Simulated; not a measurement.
# Si3N4 (P6_3/m): Cl_N, q = 0, part 2 of 2

Aim: the structure, spin and electronic states of Cl_N in Si3N4 (P6_3/m) with charge 0. The model is a cell of 126 host atoms with 1 N taken out and 1 Cl put in.

Plane-wave PAW DFT, PBEsol; relaxation and single points of a defect supercell.

So far: Starting point; Relaxing the atoms, PBEsol.

**2. Relaxing the atoms, PBEsol (continued)**

Level of this step: plane-wave PAW DFT, PBEsol; relaxation of all atoms of a defect supercell; PAW set soft_1.

Step by step (22 of 28):

```csv
step,energy less that of the first step (eV),largest force component (eV/Å)
1,0.0000,17.6643
2,-7.0764,7.1867
4,-11.0133,2.3951
5,-11.6460,3.0131
6,-12.3983,2.1986
7,-12.8847,0.5275
9,-13.1506,0.8393
10,-13.3950,1.3232
11,-13.7104,1.4637
13,-14.3668,0.9233
14,-14.5877,0.4584
15,-14.7346,0.2914
16,-14.7673,0.2875
18,-14.7947,0.9540
19,-14.8631,0.5188
20,-14.9227,0.3124
22,-14.8654,0.7423
23,-14.9573,0.1521
24,-14.9630,0.0492
25,-14.9628,0.0782
27,-14.9628,0.0780
28,-14.9637,0.0101
```

Relaxation steps 22, 25, 27 were tried and not accepted.

The atoms that moved most (Å, from the sites as typed, ahead of the random displacement, the mean shift of all atoms taken out):

```csv
atom,dx,dy,dz,length
Cl83,1.985,-0.190,0.525,2.062
Si56,0.014,-0.905,0.013,0.905
N116,-0.068,-0.294,0.076,0.311
N123,-0.121,0.259,0.004,0.286
N76,0.038,0.248,-0.013,0.251
Si101,0.090,-0.009,-0.185,0.206
Si52,-0.170,-0.047,-0.002,0.176
N78,0.036,0.144,-0.007,0.149
```

The largest force component ends at 0.0101 eV/Å, within the tolerance of 0.02 eV/Å. The energy fell by 14.96 eV, counted from the randomly displaced start.

Neighbours of Cl83 at the end:

```csv
atom,distance (Å)
Si101,2.357
N116,2.695
N123,2.707
Si54,2.783
N68,2.796
N78,2.849
Si92,2.964
Si59,3.012
N114,3.020
N125,3.036
N74,3.049
N81,3.063
Si56,3.067
```

Among the bonds that opened: Cl83–Si59 1.74 to 3.01 Å; Si56–Cl83 1.74 to 3.07 Å.

Among the atoms that came to bonding distance: Si56–Si52 2.52 Å (from 3.00); Si56–N76 1.94 Å (from 3.09).

**3. Single point on the relaxed structure**

Defect states can disperse in a cell of this size, so the energy is taken again at a 2×2×2 shifted mesh, on the relaxed structure. This run also reports how far each state near the gap is spread.

The sampling is now a 2×2×2 shifted mesh.

q0.point/input.yaml reads:

```yaml
crystal:
  checkpoint: "../q0.relax.run"
  host: checkpoint
basis:
  ecutwfc: 420
  xc_grid: 2
hamiltonian:
  xc: pbesol
  pseudopotentials: { kind: paw, paw: { folder: soft_1 }, xc_functional: pbe }
kpoints:
  mp_grid: { grid: [2, 2, 2], shift: [0.5, 0.5, 0.5] }
scf:
  occupations: { method: fermi_dirac, width: 0.01 }
  max_iter: 60
output:
  forces: true
  eigenvalues: true
  charged_corrections:
    epsilon: [4.29, 4.29, 4.37]
    static_epsilon: [8.29, 8.29, 8.25]
    defect_position: [0.576408, 0.453208, 0.583333]
  eigenstates: { localisation: true }
  populations: true
  band_densities: [{ bands: [v1, v1] }, { bands: [c1, c1] }]
  write_density: true
  write_potential: true
  volumetric_format: npy
  elf: true
checkpoint:
  read: "../q0.relax.run"
  write: "../q0.point.run"
  compress: false
  write_wavefunctions: false
  write_every: 100000
```

The run is started by

```console
$ dft run input.yaml --threads 4 --pin off --max-ram 15073MiB --backend cpu --events-out ev --progress --plain --runs-dir out
```

Numbers of over 12 decimals in the logs are rounded to 6 here.

Output:

```text
[...]
crystal.checkpoint: the structure is that of <dir>, a `relax` run, at its step 28: its result, under pbesol at a charge of 0 e; 126 atoms read, 0 with a starting moment; crystal.structure_sha256 for this input is
[...]
Crystal: 126 atoms, lattice volume = 1318.628 Å³
Basis set: ecut = 420 eV, 25805 PW (Γ), exchange–correlation on 180×180×120 points (8 copies of the dense FFT grid, shifted against one another)
Bands: 415, of which v1, the nominal top of the filled ones, is band 289 counted from 1 (288 counted from 0)
Symmetry: 1 space group operations
[...]
k-points: 4 of 8 (time reversal used)
[...]
iter 1 solved again at ethr=1.20e-7 eV; its pass at ethr=3.10e-3 eV (dr2=6.94e-4 eV) is discarded
[...]
SCF iter   4: F=-61641.152395 eV  HF=-61641.152395 eV  |F-HF|=2.24e-8  |Δ(HF+E_count)|=   1.54e-8  Δρ=1.39e-6  dr2=3.65e-8  ethr=1.73e-11  ⟨swp⟩=14.0  Hψ=11781  notcnv=0
SCF 1 converged in 4 iterations: F = -61641.152395 eV  dr2 = 3.65e-8
[...]
SCF converged after 4 iterations
Free energy (F): -61641.152395 eV
[...]
Internal energy: -61641.152395 eV  (E = F + TS)
E sigma→0 (E₀):  -61641.152395 eV
Fermi energy:    10.165703 eV
[...]
--- Forces (eV/Å), atoms counted from 1 ---
  atom   1  Si    -0.00158527     0.00003871    -0.00025838
  atom   2  Si     0.00070889     0.00023022    -0.00132908
  [... 38 atoms left out ...]
  atom  41  N      0.00250225     0.00163203     0.00562269
  [... 14 atoms left out ...]
  atom  56  Si    -0.00853218     0.00427304    -0.00046830
  [... 2 atoms left out ...]
  atom  59  Si    -0.00241797    -0.00102027    -0.00498543
  [... 2 atoms left out ...]
  atom  62  N      0.00264765    -0.00795475    -0.00026925
  [... 11 atoms left out ...]
  atom  74  N     -0.00124046     0.00453603    -0.00501264
  [... 6 atoms left out ...]
  atom  81  N     -0.00640999    -0.00850216    -0.00224632
  [... 1 atom left out ...]
  atom  83  Cl    -0.00723266     0.00304092     0.00000745
  [... 17 atoms left out ...]
  atom 101  Si    -0.00586005     0.00303850     0.01042298
  [... 6 atoms left out ...]
  atom 108  N      0.00889953    -0.00099464    -0.00195267
  [... 16 atoms left out ...]
  atom 125  N     -0.00355554    -0.00597978    -0.00139741
  [... 1 atom left out ...]
  max |Σ_I F_I| component: 1.53e-5 eV/Å
--- Band table (eV) ---
[...]
[... further k-points left out ...]
--- Löwdin populations: 126 sites ---
  site symbol       q [e]
     0     Si      2.6424
     1     Si      2.6456
  [... 38 atoms left out ...]
    40      N      5.8684
  [... 14 atoms left out ...]
    55     Si      2.6676
  [... 2 atoms left out ...]
    58     Si      3.0598
  [... 2 atoms left out ...]
    61      N      5.8918
  [... 11 atoms left out ...]
    73      N      5.8834
  [... 6 atoms left out ...]
    80      N      5.8761
  [... 1 atom left out ...]
    82     Cl      7.3249
  [... 17 atoms left out ...]
   100     Si      3.0222
  [... 6 atoms left out ...]
   107      N      5.8923
  [... 16 atoms left out ...]
   124      N      5.8643
  [... 1 atom left out ...]
  spilling = 0.014080 (of n_electrons = 578.000000)
--- Band densities, each state counted as filled ---
  window                                       electrons  max residual (eV)  cut levels
  bands: [v1, v1]                               2.000000             1.8e-9           0
  bands: [c1, c1]                               2.000000             1.1e-4           0
```

The job ended after 2 min (4 threads of Intel Xeon Platinum 8124M at 3.00GHz (Skylake/Cascade Lake), shared host; peak memory 8.9 GiB; 7.7 min of CPU time).

Reading the cycles: dr2 is the Hartree energy of the density residual (eV), the measure of convergence; HF is the Harris–Foulkes estimate of the energy, which meets the free energy F at convergence.

Under PBEsol at a 2×2×2 shifted mesh the largest force component on this structure is 0.01 eV/Å.

From eigenstates.tsv, first k-point; energies on the run's zero. The participation number counts the atoms that a state is spread over, of 126; bands count from 0.

```csv
spin,band,energy (eV),occupation,participation,largest share on,share
both,283,7.828,2.00,31.6,N61,0.07
both,284,7.878,2.00,34.5,N106,0.08
both,285,7.908,2.00,34.7,Cl83,0.09
both,286,8.022,2.00,22.2,N108,0.13
both,287,8.390,2.00,5.2,Cl83,0.38
both,288,8.672,2.00,8.4,Cl83,0.23
both,289,11.652,0.00,8.1,Si101,0.24
both,290,12.109,0.00,15.5,Si101,0.16
both,291,12.370,0.00,24.7,Si56,0.12
both,292,12.619,0.00,70.5,Si46,0.04
both,293,12.767,0.00,57.0,Si88,0.06
```

Under PBEsol at the first k-point of a 2×2×2 shifted mesh, the highest filled state is spread over 8 of 126 atoms, and the lowest empty one, 2.98 eV above it, is spread over 8 of 126 atoms.

Valence electrons by atom (Löwdin), nearest atoms first, with the excess over far atoms of the same element, which can also hold differences between inequivalent host sites (the log counts sites from 0):

```csv
atom,distance from the centre (Å),electrons,excess
Si101,1.58,3.022,0.378
Si59,1.66,3.060,0.415
Cl83,2.06,7.325,-
Si56,2.64,2.668,0.023
N108,2.83,5.892,-0.011
N125,2.84,5.864,-0.039
N81,2.84,5.876,-0.027
N41,2.86,5.868,-0.035
```

Smooth density of the highest filled band in the ab plane at fractional z = 0.583, through the centre, with atoms of Si and N within 0.45 Å of it.

Values in Å⁻³, 13 rows by 16 columns, each cell a mean:
```
0.00 0.00 0.00 0.00 0.00 0.00 0.00 0.00 0.00 0.00 0.00 0.00 0.00 0.00 0.00 0.00
0.00 0.00 0.00 0.00 0.00 0.00 0.00 0.00 0.00 0.00 0.00 0.00 0.00 0.00 0.00 0.00
0.00 0.00 0.00 0.00 0.00 0.00 0.00 0.00 0.01 0.01 0.00 0.00 0.00 0.01 0.01 0.00
0.00 0.00 0.00 0.00 0.00 0.00 0.00 0.00 0.01 0.01 0.00 0.01 0.00 0.01 0.00 0.00
0.00 0.00 0.00 0.00 0.00 0.00 0.00 0.00 0.00 0.00 0.01 0.00 0.00 0.00 0.00 0.00
0.00 0.00 0.00 0.00 0.00 0.00 0.00 0.00 0.00 0.03 0.08 0.04 0.00 0.00 0.00 0.00
0.00 0.00 0.00 0.00 0.00 0.00 0.00 0.00 0.03 0.10 0.09 0.01 0.00 0.00 0.00 0.00
0.00 0.00 0.00 0.00 0.00 0.00 0.00 0.00 0.02 0.02 0.07 0.02 0.00 0.00 0.00 0.00
0.00 0.00 0.00 0.00 0.00 0.00 0.00 0.00 0.00 0.04 0.06 0.02 0.00 0.00 0.00 0.00
0.00 0.00 0.00 0.00 0.00 0.00 0.00 0.00 0.00 0.00 0.02 0.01 0.00 0.00 0.00 0.00
0.00 0.00 0.00 0.00 0.00 0.00 0.00 0.00 0.01 0.01 0.00 0.00 0.00 0.00 0.00 0.00
0.00 0.00 0.00 0.00 0.00 0.00 0.00 0.00 0.03 0.01 0.00 0.00 0.00 0.00 0.01 0.00
0.00 0.00 0.00 0.00 0.00 0.00 0.00 0.00 0.01 0.00 0.00 0.00 0.00 0.00 0.00 0.00
```
Columns run along a (13.2 Å), rows up along b (13.2 Å). Atoms in or near the plane, at fractional coordinates: Si at (0.02, 0.81), Si at (0.35, 0.47), Si at (0.69, 0.14), Si at (0.18, 0.22), Si at (0.53, 0.88), Si at (0.86, 0.55), Si at (0.12, 0.65), Si at (0.39, 0.24), Si at (0.79, 0.98), N at (0.00, 0.67), N at (0.33, 0.33), N at (0.67, 0.00), N at (0.21, 0.46), N at (0.54, 0.11) and more.

Smooth density of the lowest empty band in the ab plane at fractional z = 0.583, through the centre, with atoms of Si and N within 0.45 Å of it.

Ten steps, logarithmic in the rise over the least value, from '0' (0.00 × 1e-2 Å⁻³) to '9' (4.63 × 1e-2 Å⁻³), each cell a mean:
```
0000000000000000111100000000000000000
0000000000000000000000000000000000000
0000000000000000000000000000000000000
0000000000000000000000000000000001000
0000000012100000000000000000100011000
0000000000000000000010000011000010000
0000000000000000000110000000000000000
2100000000000000000000110012221000002
0000000000000000000011002455531000011
0000000000000000000110146887641000000
0000000000000000001222579997531000000
0000000000000000023344689976410000011
0000000000000000234554567653100011221
0000000000001101345554456531000242210
0000000000002311456554676454310220000
0000000122225523565545558986420000000
0000012344325414654222589975310000000
0000013333123213320014677754200000000
0000011110012112110012445543100000000
0000000000000122110122112220000000000
0000000002100111001465300000000000000
0000000112100000002431100000000001000
0000001100000000123420000000000000000
0000000000000000122210000000000000000
```
Columns run along a (13.2 Å), rows up along b (13.2 Å). Atoms in or near the plane, at fractional coordinates: Si at (0.02, 0.81), Si at (0.35, 0.47), Si at (0.69, 0.14), Si at (0.18, 0.22), Si at (0.53, 0.88), Si at (0.86, 0.55), Si at (0.12, 0.65), Si at (0.39, 0.24), Si at (0.79, 0.98), N at (0.00, 0.67), N at (0.33, 0.33), N at (0.67, 0.00), N at (0.21, 0.46), N at (0.54, 0.11) and more.

Valence density in the ab plane at fractional z = 0.583, through the centre, with atoms of Si and N within 0.45 Å of it. It is the smooth field of the valence electrons, not physical close to the nuclei.

Ten even steps from '0' (0.0 e/Å³) to '9' (3.5 e/Å³), each cell a mean:
```
0000000000000000000001378631000000000
0000000000000000000001222100000000000
0000000000000000000000100000000000000
0000000012321000000011100000000124321
0000000269830000001355210000001499631
1110001598410000013898200000002685210
5531012332000000014762000000001211012
9841001100000000001110000000000000037
6420000000000000000000000000000000258
1000000000000000000000000000000001222
0000000000000000000000000000000000100
0000000133210000000000011000000012110
0000013797310000000000000000000257620
0000025874111110000000001110001599620
0000012210124420000000123321001464100
0000000000279831000001344310000110000
0000000002588520000001232100000000000
0000000012332100000000000000000000000
0000000001111000000000000000000000000
0000000122221000000112110000000002331
0000001378520000002588420000000148951
0000002798300000014995211111000279620
0000002442000000013421013542101232100
0000000000000000000000148962100100000
```
Columns run along a (13.2 Å), rows up along b (13.2 Å). Atoms in or near the plane, at fractional coordinates: Si at (0.02, 0.81), Si at (0.35, 0.47), Si at (0.69, 0.14), Si at (0.18, 0.22), Si at (0.53, 0.88), Si at (0.86, 0.55), Si at (0.12, 0.65), Si at (0.39, 0.24), Si at (0.79, 0.98), N at (0.00, 0.67), N at (0.33, 0.33), N at (0.67, 0.00), N at (0.21, 0.46), N at (0.54, 0.11) and more.

From the caveats of place-levels on the PBEsol run of this state at a 2×2×2 shifted mesh, each cut to its opening words:

- charge 0: its alignment with the host at atomic sites is doubtful: the mean over the far sites moves by -0.0699 eV from their farther parts to their nearer, more than [...]

**4. Results**

```json
{
  "charge": "0",
  "total moment": "none, the run has no spin polarisation",
  "energy gained in the first finished relaxation of this state as set up": "14.96 eV, from the randomly displaced start",
  "largest displacement from the ideal sites": "2.06 Å",
  "neighbours of Cl83": "Si 2.36, N 2.70, N 2.71, Si 2.78, N 2.80, N 2.85 Å",
  "move of Cl83 off its site": "2.06 Å",
  "highest filled state at the first k-point": "spread over 8 of 126 atoms",
  "lowest empty state at the first k-point": "2.98 eV above it, spread over 8 of 126 atoms"
}
```

What this shows: At charge 0 the cell relaxes by 14.96 eV from its start (a figure that depends in part on that start) in its first finished relaxation; after the last one (PBEsol) atoms stand up to 2.06 Å from the ideal sites; at the first k-point the highest filled state is spread over 8 of 126 atoms and the lowest empty one lies 2.98 eV above it. place-levels (PBEsol) holds charge 0 at 0 μB, and puts (+1/0) at 0.89 eV (no change of the lowest state) and (0/−1) at 2.27 eV above the valence top, with a gap of 4.19 eV. The energy fell by 14.964 eV from the randomly displaced start; against the sites as typed, Cl83 ends farthest off, by 2.06 Å, once the mean shift is taken out. Cl83 ends 2.06 Å from where it was put, so the defect's name tells the start alone. Limits: the images are only 8.7 Å apart; PBEsol makes the gap too small and tends to spread out bound carriers.

[Logs are printed without paths, hosts, clocks, repeated set-up lines and the standing remarks that a program may print on its own settings, such as how far it seeks lower states.]

[Hosts, paths, dates, database ids (printed as entryN), source tags and the programs' standing remarks are cut or masked in the printed files.]

[A defect's name tells the site on which it was built; relaxed atoms can leave that site.]

[For some hosts the program warned that the k-mesh of the response run may be too coarse for force constants and the static dielectric constant; such warnings are not shown here.]
